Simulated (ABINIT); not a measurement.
# PbI2 (P-3m1): G0W0 in ABINIT against the bands in the self-energy

Aim: move the bands in the self-energy of a G0W0 run on PbI2 (P-3m1) over a wide range.

Main program and level: ABINIT 10.8.3; PBE and many-body steps on it, plane waves.

**1. Starting point**

It takes space group P-3m1 (No. 164, trigonal). The conventional cell has a = 4.555 Å, b = 4.555 Å, c = 6.977 Å, α = 90.00°, β = 90.00°, γ = 120.00°. Nearest to Pb lie 6 I at 3.21 Å. Nearest to I lie 3 Pb at 3.21 Å. Farther neighbours and most contacts between anions are not listed.

The cell and positions come from the Crystallography Open Database and are kept as given unless a step says otherwise. Spin-orbit coupling is left out unless a step names it.

**2. Screening, 3×3×2 mesh, 388 bands, screening to 217.7 eV**

This step: ABINIT 10.8.3; RPA screening on PBE, plane waves, norm-conserving pseudopotentials.

The RPA dielectric matrix is built and inverted for each q.

File run.abi:

```
acell 3*1.0 Angstrom
rprim 
  4.554999999978 0.000000000005 0.000000000000
  -2.277499999993 3.944745714217 0.000000000000
  0.000000000000 0.000000000000 6.977000000000
ntypat 2
znucl 82 53
natom 3
typat 1 2 2
xred 
  0.000000000000 0.000000000000 0.000000000000
  0.333333333333 0.666666666667 0.265000000000
  0.666666666667 0.333333333333 0.735000000000
pp_dirpath "pseudos"
pseudos "Pb.upf, I.upf"
ecut 31
ngkpt 3 3 2
nshiftk 1
shiftk 0 0 0
kptopt 1
chksymbreak 0
istwfk *1
occopt 1
irdwfk 1
optdriver 3
nband 388
ecuteps 8
inclvkb 2
awtr 1
symchi 1
indata_prefix "in"
outdata_prefix "out"
tmpdata_prefix "tmp"
```

Started as:

```
$ OMP_NUM_THREADS=1 mpirun -n 4 abinit run.abi > log
```

Output:

```text
.Version 10.8.3 of ABINIT. v10.8.2 released Aug 2026.

 Symmetries : space group P-3 m 1 (#164); Bravais hP (primitive hexag.)
[... echo of the input left out ...]
== DATASET  1 ==================================================================
-   mpi_nproc: 4, omp_nthreads: 1 (-1 if OMP is not activated)

--- !DatasetInfo
iteration_state: {dtset: 1, }
dimensions: {natom: 3, nkpt: 6, mband: 388, nsppol: 1, nspinor: 1, nspden: 1, mpw: 7018, }
cutoff_energies: {ecut:  31.0, pawecutdg:  -1.0, }
electrons: {nelect:   2.80000000E+01, charge:   0.00000000E+00, occopt:   1.00000000E+00, tsmear:   1.00000000E-02, }

 SCREENING: Calculation of the susceptibility and dielectric matrices

 Based on a program developped by R.W. Godby, V. Olevano, G. Onida, and L. Reining.
 Incorporated in ABINIT by V. Olevano, G.-M. Rignanese, and M. Torrent.
.Using double precision arithmetic ; gwpc =  8

[... cell and pseudopotentials left out ...]
--------------------------------------------------------------------------------

 ==== K-mesh for the wavefunctions ====
 Number of points in the irreducible wedge :     6
[... list of points left out ...]
 Together with 12 symmetry operations and time-reversal symmetry
 yields    18 points in the full Brillouin Zone.

 ==== Q-mesh for the screening function ====
 Number of points in the irreducible wedge :     6
[... list of points left out ...]
 Together with 12 symmetry operations and time-reversal symmetry
 yields    18 points in the full Brillouin Zone.

 setmesh: FFT mesh size selected  =    30x   30x   50
          total number of points  =        45000

 vcoul_init : cutoff-mode = AUXILIARY_FUNCTION
 q-points for optical limit:   1
     1)      0.000010    0.000020    0.000030

- screening: taking advantage of time-reversal symmetry
- Maximum band index for partially occupied states nbvw = 14
- Remaining bands to be divided among processors   nbcw = 374
- Number of bands treated by each node ~93

 Number of electrons calculated from density =   28.0000; Expected =   28.0000
 average of density, n =  0.033097
 r_s =    1.9322
 omega_plasma =   17.5488 [eV]

 calculating chi0 at frequencies [eV] :
  1    0.000000E+00    0.000000E+00
  2    0.000000E+00    1.754883E+01

--------------------------------------------------------------------------------
  q-point number  1        q = ( 0.000000, 0.000000, 0.000000) [r.l.u.]
--------------------------------------------------------------------------------
[... chi0 elements left out ...]
 For q-point:  0.000010 0.000020 0.000030
  dielectric constant =   6.1394
  dielectric constant without local fields =   7.6829

  Average fulfillment of the sum rule on Im[epsilon] for q-point    1 :    125.79  [%]
[... wings left out ...]
  q-point number  2        q = ( 0.333333, 0.000000, 0.000000) [r.l.u.]
--------------------------------------------------------------------------------
[... chi0 elements left out ...]
  Average fulfillment of the sum rule on Im[epsilon] for q-point    2 :    133.50  [%]

 [... 4 further q-points ...]
```

Run time: 5.5 min. Hardware: 4 MPI ranks of Arm Neoverse V1, shared host; peak memory 2.5 GiB; 22 min of CPU time.

This step gave:

- ε∞ with local fields, on this mesh, along the program's q direction: 6.139
- the same without local fields: 7.683
- plasma frequency: 17.55 eV
- plane waves in the screening matrix: 929

Local fields lower ε∞ by 20 %. On a Γ-centred mesh this coarse the value itself is usually too large, while a short band sum pulls it down.

**3. 22 bands**

This step: G0W0 on PBE, plane waves, norm-conserving pseudopotentials.

Edit run.abi of step 2 so:

```diff
@@ -24,8 +24,17 @@
 irdwfk 1
-optdriver 3
-nband 388
+optdriver 4
+nband 22
+gwcalctyp 0
+ecutsigx 31
+symsigma 1
+nkptgw 2
+kptgw 
+  0.0000000000 0.0000000000 0.5000000000
+  0.0000000000 0.0000000000 0.0000000000
+bdgw 
+  12 17
+  12 17
 ecuteps 8
-inclvkb 2
-awtr 1
-symchi 1
+irdscr 1
+ppmodel 1
 indata_prefix "in"
```

Output:

```text
.Version 10.8.3 of ABINIT. v10.8.2 released Aug 2026.

 Symmetries : space group P-3 m 1 (#164); Bravais hP (primitive hexag.)
[... echo of the input left out ...]
== DATASET  1 ==================================================================
-   mpi_nproc: 4, omp_nthreads: 1 (-1 if OMP is not activated)

--- !DatasetInfo
iteration_state: {dtset: 1, }
dimensions: {natom: 3, nkpt: 6, mband: 22, nsppol: 1, nspinor: 1, nspden: 1, mpw: 7018, }
cutoff_energies: {ecut:  31.0, pawecutdg:  -1.0, }
electrons: {nelect:   2.80000000E+01, charge:   0.00000000E+00, occopt:   1.00000000E+00, tsmear:   1.00000000E-02, }

 SIGMA: Calculation of the GW corrections

 Based on a program developped by R.W. Godby, V. Olevano, G. Onida, and L. Reining.
 Incorporated in ABINIT by V. Olevano, G.-M. Rignanese, and M. Torrent.
.Using double precision arithmetic ; gwpc =  8

[... cell and pseudopotentials left out ...]
--------------------------------------------------------------------------------

 ==== K-mesh for the wavefunctions ====
 Number of points in the irreducible wedge :     6
[... list of points left out ...]
 Together with 12 symmetry operations and time-reversal symmetry
 yields    18 points in the full Brillouin Zone.

 ==== Q-mesh for screening function ====
 Number of points in the irreducible wedge :     6
[... list of points left out ...]
 Together with 12 symmetry operations and time-reversal symmetry
 yields    18 points in the full Brillouin Zone.

 vcoul_init : cutoff-mode = AUXILIARY_FUNCTION
 q-points for optical limit:   1
     1)      0.000010    0.000020    0.000030
 setmesh: FFT mesh size selected  =    40x   40x   72
          total number of points  =       115200

 Number of electrons calculated from density =   28.0000; Expected =   28.0000
 average of density, n =  0.033097
 r_s =    1.9322
 omega_plasma =   17.5488 [eV]

 === KS Band Gaps ===
  >>>> For spin  1
   Minimum direct gap =   2.2206 [eV], located at k-point      :   0.0000  0.0000  0.5000
   Fundamental gap    =   2.2206 [eV], Top of valence bands at :   0.0000  0.0000  0.5000
                                       Bottom of conduction at :   0.0000  0.0000  0.5000
 SIGMA fundamental parameters:
 PLASMON POLE MODEL  1
 number of plane-waves for SigmaX                 6957
 number of plane-waves for SigmaC and W            929
 number of plane-waves for wavefunctions          6957
 number of bands                                    22
 number of independent spin polarizations            1
 number of spinorial components                      1
 number of k-points in IBZ                           6
 number of q-points in IBZ                           6
 number of symmetry operations                      12
 number of k-points in BZ                           18
 number of q-points in BZ                           18
 number of frequencies for dSigma/dE                 9
 frequency step for dSigma/dE [eV]                0.25
 number of omega for Sigma on real axis              0
 max omega for Sigma on real axis  [eV]           0.00
 zcut for avoiding poles [eV]                     0.10

 EPSILON^-1 parameters (SCR file):
 dimension of the eps^-1 matrix on file            929
 dimension of the eps^-1 matrix used               929
 number of plane-waves for wavefunctions          6957
 number of bands                                   388
 number of q-points in IBZ                           6
 number of frequencies                               2
 number of real frequencies                          1
 number of imag frequencies                          1

 matrix elements of self-energy operator (all in [eV])

 Perturbative Calculation

--- !SelfEnergy_ee
iteration_state: {dtset: 1, }
kpoint     : [   0.000,    0.000,    0.500, ]
spin       : 1
KS_gap     :    2.221
QP_gap     :    2.578
Delta_QP_KS:    0.357
data: !SigmaeeData |
     Band     E0 <VxcDFT>   SigX SigC(E0)      Z dSigC/dE  Sig(E)    E-E0       E
       12   0.543 -11.450 -14.019   3.453   0.801  -0.248 -10.742   0.708   1.252
       13   0.543 -11.450 -14.019   3.453   0.801  -0.248 -10.742   0.708   1.252
       14   1.299 -11.859 -13.771   2.905   0.810  -0.234 -11.054   0.805   2.104
       15   3.520  -8.922  -5.802  -1.720   0.831  -0.204  -7.759   1.163   4.682
       16   4.474 -10.002  -6.950  -1.239   0.831  -0.204  -8.496   1.506   5.980
       17   4.474 -10.002  -6.950  -1.239   0.831  -0.204  -8.496   1.506   5.980

--- !SelfEnergy_ee
iteration_state: {dtset: 1, }
kpoint     : [   0.000,    0.000,    0.000, ]
spin       : 1
KS_gap     :    3.170
QP_gap     :    3.760
Delta_QP_KS:    0.590
data: !SigmaeeData |
     Band     E0 <VxcDFT>   SigX SigC(E0)      Z dSigC/dE  Sig(E)    E-E0       E
[...]
15   3.762  -9.089  -5.925  -1.624   0.829  -0.206  -7.812   1.277   5.039
       16   4.664 -10.191  -7.064  -1.264   0.828  -0.208  -8.649   1.542   6.206
       17   4.664 -10.191  -7.064  -1.264   0.828  -0.208  -8.649   1.542   6.206

== END DATASET(S) ==============================================================
================================================================================

 -outvars: echo values of variables after computation  --------
           etotal      0.0000000000E+00
            nband          22
             nkpt           6
          spgroup         164
 [... the other variables as echoed above ...]

 Calculation completed.
```

It took 21 s on 4 MPI ranks; peak memory 1.8 GiB; 85 s of CPU time.

Numbers from this step:

```
G0W0 gap on the points computed              : 2.578 eV
starting gap on the mesh                     : 2.221 eV
k of the valence top                         : 0, 0, 0.5
k of the conduction bottom                   : 0, 0, 0.5
Z at the valence top                         : 0.81
Z at the conduction bottom                   : 0.831
least direct G0W0 gap on the computed points : 2.578 eV
```

**4. 25 bands**

Edit run.abi of step 3 so:

```diff
@@ -25,3 +25,3 @@
 optdriver 4
-nband 22
+nband 25
 gwcalctyp 0
```

Output:

```text
.Version 10.8.3 of ABINIT. v10.8.2 released Aug 2026.

 Symmetries : space group P-3 m 1 (#164); Bravais hP (primitive hexag.)
[... echo of the input left out ...]
== DATASET  1 ==================================================================
-   mpi_nproc: 4, omp_nthreads: 1 (-1 if OMP is not activated)

--- !DatasetInfo
iteration_state: {dtset: 1, }
dimensions: {natom: 3, nkpt: 6, mband: 25, nsppol: 1, nspinor: 1, nspden: 1, mpw: 7018, }
cutoff_energies: {ecut:  31.0, pawecutdg:  -1.0, }
electrons: {nelect:   2.80000000E+01, charge:   0.00000000E+00, occopt:   1.00000000E+00, tsmear:   1.00000000E-02, }

 SIGMA: Calculation of the GW corrections

 Based on a program developped by R.W. Godby, V. Olevano, G. Onida, and L. Reining.
 Incorporated in ABINIT by V. Olevano, G.-M. Rignanese, and M. Torrent.
.Using double precision arithmetic ; gwpc =  8

[... cell and pseudopotentials left out ...]
--------------------------------------------------------------------------------

 ==== K-mesh for the wavefunctions ====
 Number of points in the irreducible wedge :     6
[... list of points left out ...]
 Together with 12 symmetry operations and time-reversal symmetry
 yields    18 points in the full Brillouin Zone.

 ==== Q-mesh for screening function ====
 Number of points in the irreducible wedge :     6
[... list of points left out ...]
 Together with 12 symmetry operations and time-reversal symmetry
 yields    18 points in the full Brillouin Zone.

 vcoul_init : cutoff-mode = AUXILIARY_FUNCTION
 q-points for optical limit:   1
     1)      0.000010    0.000020    0.000030
 setmesh: FFT mesh size selected  =    40x   40x   72
          total number of points  =       115200

 Number of electrons calculated from density =   28.0000; Expected =   28.0000
[...]
number of omega for Sigma on real axis              0
 max omega for Sigma on real axis  [eV]           0.00
 zcut for avoiding poles [eV]                     0.10

 EPSILON^-1 parameters (SCR file):
 dimension of the eps^-1 matrix on file            929
 dimension of the eps^-1 matrix used               929
 number of plane-waves for wavefunctions          6957
 number of bands                                   388
 number of q-points in IBZ                           6
 number of frequencies                               2
 number of real frequencies                          1
 number of imag frequencies                          1

 matrix elements of self-energy operator (all in [eV])

 Perturbative Calculation

--- !SelfEnergy_ee
iteration_state: {dtset: 1, }
kpoint     : [   0.000,    0.000,    0.500, ]
spin       : 1
KS_gap     :    2.221
QP_gap     :    2.609
Delta_QP_KS:    0.388
data: !SigmaeeData |
     Band     E0 <VxcDFT>   SigX SigC(E0)      Z dSigC/dE  Sig(E)    E-E0       E
       12   0.543 -11.450 -14.019   3.264   0.797  -0.254 -10.896   0.554   1.098
       13   0.543 -11.450 -14.019   3.264   0.797  -0.254 -10.896   0.554   1.098
       14   1.299 -11.859 -13.771   2.739   0.807  -0.239 -11.191   0.668   1.967
[...]
--- !SelfEnergy_ee
iteration_state: {dtset: 1, }
kpoint     : [   0.000,    0.000,    0.000, ]
spin       : 1
KS_gap     :    3.170
QP_gap     :    3.765
Delta_QP_KS:    0.595
data: !SigmaeeData |
     Band     E0 <VxcDFT>   SigX SigC(E0)      Z dSigC/dE  Sig(E)    E-E0       E
[...]
16   4.664 -10.191  -7.064  -1.463   0.823  -0.216  -8.822   1.369   6.033
       17   4.664 -10.191  -7.064  -1.463   0.823  -0.216  -8.822   1.369   6.033

== END DATASET(S) ==============================================================
================================================================================

 -outvars: echo values of variables after computation  --------
           etotal      0.0000000000E+00
            nband          25
             nkpt           6
          spgroup         164
 [... the other variables as echoed above ...]

 Calculation completed.
```

The job ended after 23 s (4 MPI ranks; peak memory 1.9 GiB; 93 s of CPU time).

Numbers from this step:

* G0W0 gap on the points computed: 2.609 eV
* starting gap on the mesh: 2.221 eV
* k of the valence top: 0, 0, 0.5
* k of the conduction bottom: 0, 0, 0.5
* Z at the valence top: 0.807
* Z at the conduction bottom: 0.827
* least direct G0W0 gap on the computed points: 2.609 eV

**5. 47 bands**

Edit run.abi of step 4 so:

```diff
@@ -25,3 +25,3 @@
 optdriver 4
-nband 25
+nband 47
 gwcalctyp 0
```

Output:

```text
.Version 10.8.3 of ABINIT. v10.8.2 released Aug 2026.

 Symmetries : space group P-3 m 1 (#164); Bravais hP (primitive hexag.)
[... echo of the input left out ...]
== DATASET  1 ==================================================================
-   mpi_nproc: 4, omp_nthreads: 1 (-1 if OMP is not activated)

--- !DatasetInfo
iteration_state: {dtset: 1, }
dimensions: {natom: 3, nkpt: 6, mband: 47, nsppol: 1, nspinor: 1, nspden: 1, mpw: 7018, }
cutoff_energies: {ecut:  31.0, pawecutdg:  -1.0, }
electrons: {nelect:   2.80000000E+01, charge:   0.00000000E+00, occopt:   1.00000000E+00, tsmear:   1.00000000E-02, }

 SIGMA: Calculation of the GW corrections

 Based on a program developped by R.W. Godby, V. Olevano, G. Onida, and L. Reining.
 Incorporated in ABINIT by V. Olevano, G.-M. Rignanese, and M. Torrent.
.Using double precision arithmetic ; gwpc =  8

[... cell and pseudopotentials left out ...]
--------------------------------------------------------------------------------

 ==== K-mesh for the wavefunctions ====
 Number of points in the irreducible wedge :     6
[... list of points left out ...]
 Together with 12 symmetry operations and time-reversal symmetry
 yields    18 points in the full Brillouin Zone.

 ==== Q-mesh for screening function ====
 Number of points in the irreducible wedge :     6
[... list of points left out ...]
 Together with 12 symmetry operations and time-reversal symmetry
 yields    18 points in the full Brillouin Zone.

 vcoul_init : cutoff-mode = AUXILIARY_FUNCTION
 q-points for optical limit:   1
     1)      0.000010    0.000020    0.000030
 setmesh: FFT mesh size selected  =    40x   40x   72
          total number of points  =       115200

 Number of electrons calculated from density =   28.0000; Expected =   28.0000
[...]
number of omega for Sigma on real axis              0
 max omega for Sigma on real axis  [eV]           0.00
 zcut for avoiding poles [eV]                     0.10

 EPSILON^-1 parameters (SCR file):
 dimension of the eps^-1 matrix on file            929
 dimension of the eps^-1 matrix used               929
 number of plane-waves for wavefunctions          6957
 number of bands                                   388
 number of q-points in IBZ                           6
 number of frequencies                               2
 number of real frequencies                          1
 number of imag frequencies                          1

 matrix elements of self-energy operator (all in [eV])

 Perturbative Calculation

--- !SelfEnergy_ee
iteration_state: {dtset: 1, }
kpoint     : [   0.000,    0.000,    0.500, ]
spin       : 1
KS_gap     :    2.221
QP_gap     :    2.697
Delta_QP_KS:    0.477
data: !SigmaeeData |
     Band     E0 <VxcDFT>   SigX SigC(E0)      Z dSigC/dE  Sig(E)    E-E0       E
       12   0.543 -11.450 -14.019   2.558   0.786  -0.272 -11.459  -0.009   0.534
       13   0.543 -11.450 -14.019   2.558   0.786  -0.272 -11.459  -0.009   0.534
       14   1.299 -11.859 -13.771   2.018   0.795  -0.258 -11.774   0.085   1.384
[...]
--- !SelfEnergy_ee
iteration_state: {dtset: 1, }
kpoint     : [   0.000,    0.000,    0.000, ]
spin       : 1
KS_gap     :    3.170
QP_gap     :    3.819
Delta_QP_KS:    0.649
data: !SigmaeeData |
     Band     E0 <VxcDFT>   SigX SigC(E0)      Z dSigC/dE  Sig(E)    E-E0       E
[...]
16   4.664 -10.191  -7.064  -2.236   0.807  -0.239  -9.472   0.719   5.383
       17   4.664 -10.191  -7.064  -2.236   0.807  -0.239  -9.472   0.719   5.383

== END DATASET(S) ==============================================================
================================================================================

 -outvars: echo values of variables after computation  --------
           etotal      0.0000000000E+00
            nband          47
             nkpt           6
          spgroup         164
 [... the other variables as echoed above ...]

 Calculation completed.
```

Run time: 39 s. Hardware: 4 MPI ranks; peak memory 2 GiB.

This step gave:

| Item | Value |
| --- | --- |
| G0W0 gap on the points computed | 2.697 eV |
| starting gap on the mesh | 2.221 eV |
| k of the valence top | 0, 0, 0.5 |
| k of the conduction bottom | 0, 0, 0.5 |
| Z at the valence top | 0.795 |
| Z at the conduction bottom | 0.816 |
| least direct G0W0 gap on the computed points | 2.697 eV |

(Continued in part 2 of 2.)

[Paths, hosts, dates, memory and timing lines, banners, echoed tables and standing remarks are left out of the program output.]

[Logs are printed without paths, hosts, clocks, repeated set-up lines and the standing remarks that a program may print on its own settings, such as how far it seeks lower states.]

[Runs of the session that timed out or met a known fault of the program may be left out.]

[Hosts, paths, dates, database ids (printed as entryN), source tags and the programs' standing remarks are cut or masked in the printed files.]

[G0W0 gaps are taken among the corrected bands and points alone; a level outside them can change the order at an edge.]

[Where the unnamed code stands beside ABINIT at settings called matched, ABINIT's density can come from a denser mesh and the files from another edition; pairs whose starting gaps differed by over 0.03 eV were left out, so agreement reads better than it is.]
